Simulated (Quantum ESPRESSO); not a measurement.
Computed results, one entry a study.

**Angle-resolved view of monolayer T-HfS2, strain -2 %**

The cell holds 3 atoms: 2 S and 1 Hf. Cell: a = 3.567 Å, b = 3.567 Å, c = 17.859 Å, α = 90.0°, β = 90.0°, γ = 120.0°. It derives from HfS2. How the cell was made: sheets cut from a layered crystal; 1 sheet; biaxial strain (%): -2.; then relaxed. Regions: L1, 1 atom (1 S); L2, 1 atom (1 Hf); L3, 1 atom (1 S). Vacuum lies along c.

```
CELL_PARAMETERS angstrom
3.56687 0.00000 0.00000
-1.78344 3.08900 0.00000
0.00000 0.00000 17.85880
ATOMIC_POSITIONS crystal
S 0.33333 0.66667 0.58139
Hf 0.00000 0.00000 0.50000
S 0.66667 0.33333 0.41861
```

```
method                        : DFT, PBEsol, plane waves, ultrasoft GBRV pseudopotentials, scalar-relativistic
program                       : Quantum ESPRESSO 7.5
settings of one run           : cutoff 544.2 eV, 12×12×1 k-mesh, fd occupations, smearing width 0.02 eV, gbrv-pbesol-1.5, 20 bands, spectral half width 0.15 eV, supercell matrix ([1, 0, 0], [0, 1, 0], [0, 0, 1]), weights of the smooth orbitals' plane-wave coefficients, renormalised
notes                         : Spin–orbit coupling is left out, which matters for the heavy atoms here. The affinity uses the Kohn–Sham gap, which is too small, so the true affinity is lower and the true ionisation potential usually higher.
ionisation potential          : 6.27 eV
electron affinity (Kohn–Sham) : 5.22 eV
```

The valence top of monolayer T-HfS2, strain -2 % lies 6.27 eV below the vacuum and the lowest empty level 5.22 eV. The gap on the path is indirect, from Γ to M.

Wall times in the study that this comes from, which may hold more runs than are used here (HfS2, 3 atoms, cutoff 544.2 eV), on shared hosts:

| program | run | level | k-mesh | hardware | wall time |
| --- | --- | --- | --- | --- | --- |
| Quantum ESPRESSO's pw.x | relaxation of atoms | PBEsol+D3(BJ) | 6×6×1 | 4 MPI ranks of Arm Neoverse V2 | 47 s |
| Quantum ESPRESSO's pw.x | SCF | PBEsol | 12×12×1 | 4 MPI ranks of Arm Neoverse V2 | 25 s |
| Quantum ESPRESSO's pp.x and average.x | post-processing | PBEsol | 12×12×1 | 1 thread of Arm Neoverse V2 | 2 s |
| Quantum ESPRESSO's pw.x | bands at fixed density | PBEsol | – | 4 MPI ranks of Arm Neoverse V2 | 24 s |

Each time is that of one step. Some steps read the files of earlier runs, which need not all be listed here.

[Logs are printed without paths, hosts, clocks, repeated set-up lines and the standing remarks that a program may print on its own settings, such as how far it seeks lower states.]

[Hosts, paths, dates, database ids (printed as entryN), source tags and the programs' standing remarks are cut or masked in the printed files.]

[Maps of the electrostatic potential energy from the unnamed code leave out the sawtooth potential of an applied field or a dipole correction, so their vacuum need not be flat; work functions include it.]
